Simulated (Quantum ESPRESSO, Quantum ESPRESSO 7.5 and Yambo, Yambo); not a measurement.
**MoS2 (2H monolayer): G0W0 with Yambo, start to end**

Wanted: ground state, empty states, screening and self-energy for MoS2 (2H monolayer).

Main program and level: Quantum ESPRESSO 7.5 and Yambo 5.3.0; PBE and many-body steps on it, plane waves.

**What was measured.**

- Gap 2.5 eV: fundamental (single-particle) direct gap, lower bound from photocurrent onset; photocurrent spectroscopy; 77 K; monolayer (suspended monolayer device) (“Probing excitonic states in suspended two-dimensional semiconductors by photocurrent spectroscopy”, 2014, pmc:4198869).

- Gap 2.35 eV: quasiparticle gap from STS; scanning tunneling spectroscopy; monolayer (exfoliated monolayer on few-layer hBN, back gate 50 V) on hBN (“Impact of intrinsic and extrinsic imperfections on the electronic and optical properties of MoS2”, 2019, arxiv:1905.01242).

- Gap 1.88 eV: optical gap from PL peak; photoluminescence, 532 nm excitation; monolayer on quartz (“Slow cooling and efficient extraction of C-exciton hot carriers in MoS2 monolayer”, 2017, pmc:5227064).

- Gap 2.4 eV: quasiparticle gap of monolayer from STS; scanning tunnelling spectroscopy; monolayer (CVD-grown on highly oriented pyrolytic graphite, n-type, UHV) on HOPG (“Nanoscale redox mapping at the MoS2-liquid interface”, 2021, pmc:7910562).

- Gap 1.86 eV: optical gap (exciton transition) from PL at room temperature; photoluminescence; 300 K; monolayer (ensemble of vapor-phase grown monolayer flakes on HOPG) on graphite (HOPG) (“Direct imaging of the band profile in single layer small MoS2 on graphite: quasiparticle energy gap, metallic edge states and edge band bending”, 2014, arxiv:1401.5100).

This is a selection; 32 further reports are not listed.

Most raw output is cut from this account.

## 1. Starting point

The cell holds 3 atoms: 1 Mo and 2 S. Its edges and angles: a = 3.185 Å, b = 3.185 Å, c = 16.000 Å, α = 90.0°, β = 90.0°, γ = 120.0°. Vacuum lies along c.

The structure was relaxed with PBE. The runs that relaxed it are not among those shown.

## 2. Ground state

This step: Quantum ESPRESSO 7.5; DFT, PBE, plane waves, norm-conserving pseudopotentials.

The ground-state density comes first.

Input file pw.in:

```
&control
  calculation = 'scf'
  prefix = 'x'
  outdir = 'o'
  pseudo_dir = 'pseudo'
/
&system
  ibrav = 0
  nat = 3
  ntyp = 2
  ecutwfc = 72.0
  nbnd = 18
  force_symmorphic = .true.
/
&electrons
  conv_thr = 1e-10
  electron_maxstep = 80
  mixing_beta = 0.5
/
ATOMIC_SPECIES
  Mo 95.95 Mo.upf
  S 32.06 S.upf
CELL_PARAMETERS angstrom
  3.1851871491 0.0000000002 0.0000000000
  -1.5925935747 2.7584529868 0.0000000000
  0.0000000000 0.0000000000 16.0000000000
ATOMIC_POSITIONS crystal
  Mo 0.3333333333 0.6666666667 0.5000000000
  S 0.6666666667 0.3333333333 0.5976878827
  S 0.6666666667 0.3333333333 0.4023121173
K_POINTS automatic
  12 12 1 0 0 0
```

The run is started by

```console
$ OMP_NUM_THREADS=1 mpirun -n 8 pw.x -nk 8 -in pw.in > pw.out
```

It took 10 s on 8 MPI ranks of Arm Neoverse V2, shared host; peak memory 0.81 GiB; 82 s of CPU time.

This step gave:

```yaml
total_energy: -2515.6882 eV
gap: 1.657 eV
k_of_the_valence_top: 0, 0, 0
k_of_the_conduction_bottom: 0.3333, 0.3333, 0
least_direct_gap: 1.676 eV
```

The gap is indirect, with the least direct gap 0.018 eV higher.

## 3. Empty states on the mesh, 6×6×1 mesh, 79 bands

The sums over transitions need many empty states on a uniform mesh; this step solves for them.

pw.in, as its differences from that of step 2:

```diff
@@ -1,3 +1,3 @@
 &control
-  calculation = 'scf'
+  calculation = 'nscf'
   prefix = 'x'
@@ -11,3 +11,3 @@
   ecutwfc = 72.0
-  nbnd = 18
+  nbnd = 79
   force_symmorphic = .true.
@@ -15,5 +15,6 @@
 &electrons
-  conv_thr = 1e-10
+  conv_thr = 1e-9
   electron_maxstep = 80
-  mixing_beta = 0.5
+  diago_full_acc = .true.
+  diago_thr_init = 5e-6
 /
@@ -31,2 +32,2 @@
 K_POINTS automatic
-  12 12 1 0 0 0
+  6 6 1 0 0 0
```

The run is started by

```console
$ OMP_NUM_THREADS=1 mpirun -n 8 pw.x -nk 4 -in pw.in > pw.out
```

Run time: 8.2 s. Hardware: 8 MPI ranks; peak memory 0.69 GiB; 65 s of CPU time.

Numbers from this step:

```yaml
gap: 1.657 eV
k_of_the_valence_top: 0, 0, 0
k_of_the_conduction_bottom: 0.3333, 0.3333, 0
least_direct_gap: 1.676 eV
k_points_computed: 7
lowest_point_of_the_top_converged_band_above_the_valence_top: 32.21 eV
```

On this mesh the gap is 1.657 eV.

## 4. Conversion and set-up

This step: Yambo 5.3.0; conversion and set-up on PBE, plane waves, norm-conserving pseudopotentials.

The states are converted to the many-body program's format and the q mesh is built.

The run is started by

```console
$ (cd o/x.save; p2y > p2y.log; mv SAVE ../..); yambo > setup.log
```

## 5. Screening and self-energy, 6×6×1 mesh, 79 bands, screening to 108.8 eV

Now the one-shot GW correction: screening in the RPA, then the self-energy of the levels asked for.

This step: G0W0 on PBE, plane waves, norm-conserving pseudopotentials.

Input file gw1.in:

```
HF_and_locXC
gw0
dyson
ppa
em1d
rim_cut
rim_w
RandQpts= 3000000
RandGvec= 100 RL
CUTGeo= "slab z"
RandGvecW= 9 RL
EXXRLvcs= 72 Ry
VXCRLvcs= 288 Ry
Chimod= "HARTREE"
% BndsRnXp
 1 | 79 |
%
NGsBlkXp= 8 Ry
% LongDrXp
 1 | 1 | 0 |
%
% GbndRnge
 1 | 79 |
%
DysSolver= "n"
ExtendOut
PPAPntXp= 27.21138 eV
% QPkrange
 1 | 1 | 12 | 15 |
 7 | 7 | 12 | 15 |
%
```

The run is started by

```console
$ OMP_NUM_THREADS=2 mpirun -n 4 yambo -F gw1.in -J gw1 -C gw1 > gw1.log
```

Numbers from this step:

| Quantity | Value |
| --- | --- |
| G0W0 gap on the points computed | 2.603 eV |
| starting gap on the mesh | 1.657 eV |
| k of the valence top | 0.3333, 0.3333, 0 |
| k of the conduction bottom | 0.3333, 0.3333, 0 |
| least direct G0W0 gap on the computed points | 2.603 eV |
| Z at the valence top | 0.7385 |
| Z at the conduction bottom | 0.7343 |

The gap on the mesh goes from 1.66 eV to 2.60 eV, a correction of +0.95 eV.

Limits: finite bands, cutoff and mesh; no spin-orbit coupling. v1 is the top filled band, c1 the lowest empty one. The levels before and after the correction (eV, zero at the valence-band top of each column):

```
           conduction bottom  valence top
Kohn-Sham               1.66         0.00
     G0W0               2.60         0.00
```

```
                        level  energy (eV)
Kohn-Sham  (0.333 0.333 0) v2       -2.145
Kohn-Sham  (0.333 0.333 0) v1       -0.018
Kohn-Sham  (0.333 0.333 0) c1        1.657
Kohn-Sham  (0.333 0.333 0) c2        3.058
     G0W0  (0.333 0.333 0) v2       -2.668
     G0W0  (0.333 0.333 0) v1        0.000
     G0W0  (0.333 0.333 0) c1        2.603
     G0W0  (0.333 0.333 0) c2        3.922
```

## 6. Where the time went

Times are wall times on the hardware named with each run, good to a factor of about two.

```
                     step   time  memory (GiB)
             ground state   10 s          0.81
 empty states on the mesh  8.2 s          0.69
```

## 7. What came out

```json
{
 "PBE gap": "1.66 eV, indirect (only 18 meV under the direct gap)",
 "G0W0 gap on the mesh": "2.60 eV",
 "GW settings": "6×6×1 mesh, 79 bands, screening to 108.8 eV, Godby-Needs plasmon pole",
 "known limits": "not at the basis limit; no spin-orbit coupling"
}
```

What this shows: G0W0 moves the gap on the mesh from 1.66 eV to 2.60 eV (+0.95 eV), with Z of 0.74 and 0.73 at the edges. Only 2 of the mesh's irreducible points were corrected, so a valley elsewhere could overtake. The dearest step here is «screening and self-energy». Against experiment, by G0W0@PBE: the direct gap of 2.60 eV lies +0.10 eV from the measured 2.5 eV (electronic, 77 K, lower bound, suspended, 2014); the gap of 2.60 eV lies +0.25 eV from the measured 2.35 eV (electronic, on hBN, 2019); the direct gap of 2.60 eV lies +0.72 eV from the measured 1.88 eV (exciton, on quartz, 2017); the gap of 2.60 eV lies +0.20 eV from the measured 2.4 eV (electronic, on HOPG, 2021); the direct gap of 2.60 eV lies +0.74 eV from the measured 1.86 eV (exciton, 300 K, on graphite (HOPG), 2014). An exciton line or allowed optical edge lies below the quasiparticle gap by the binding energy; a forbidden edge can push the onset above it. The computed sheet is free-standing; a substrate or cover screens it further and lowers both gap and binding, while the exciton line moves little. The calculation has static nuclei and no excitons; a measured gap holds zero-point and thermal motion, which mostly lowers it. Bands and cutoff are finite, so the gap is not at the basis limit. The miss can reach some tenths of an eV and take either sign; the mesh is an error of its own. In the G0W0 run levels were corrected at 2 k points alone, so a gap called «on the mesh» is the least over those, and an edge elsewhere would be missed. The many-body steps are scalar-relativistic: spin-orbit coupling is not in them.

[Paths, hosts, dates, memory and timing lines, banners, echoed tables and standing remarks are left out of the program output.]

[Logs are printed without paths, hosts, clocks, repeated set-up lines and the standing remarks that a program may print on its own settings, such as how far it seeks lower states.]

[Runs of the session that timed out or met a known fault of the program may be left out.]

[Hosts, paths, dates, database ids (printed as entryN), source tags and the programs' standing remarks are cut or masked in the printed files.]
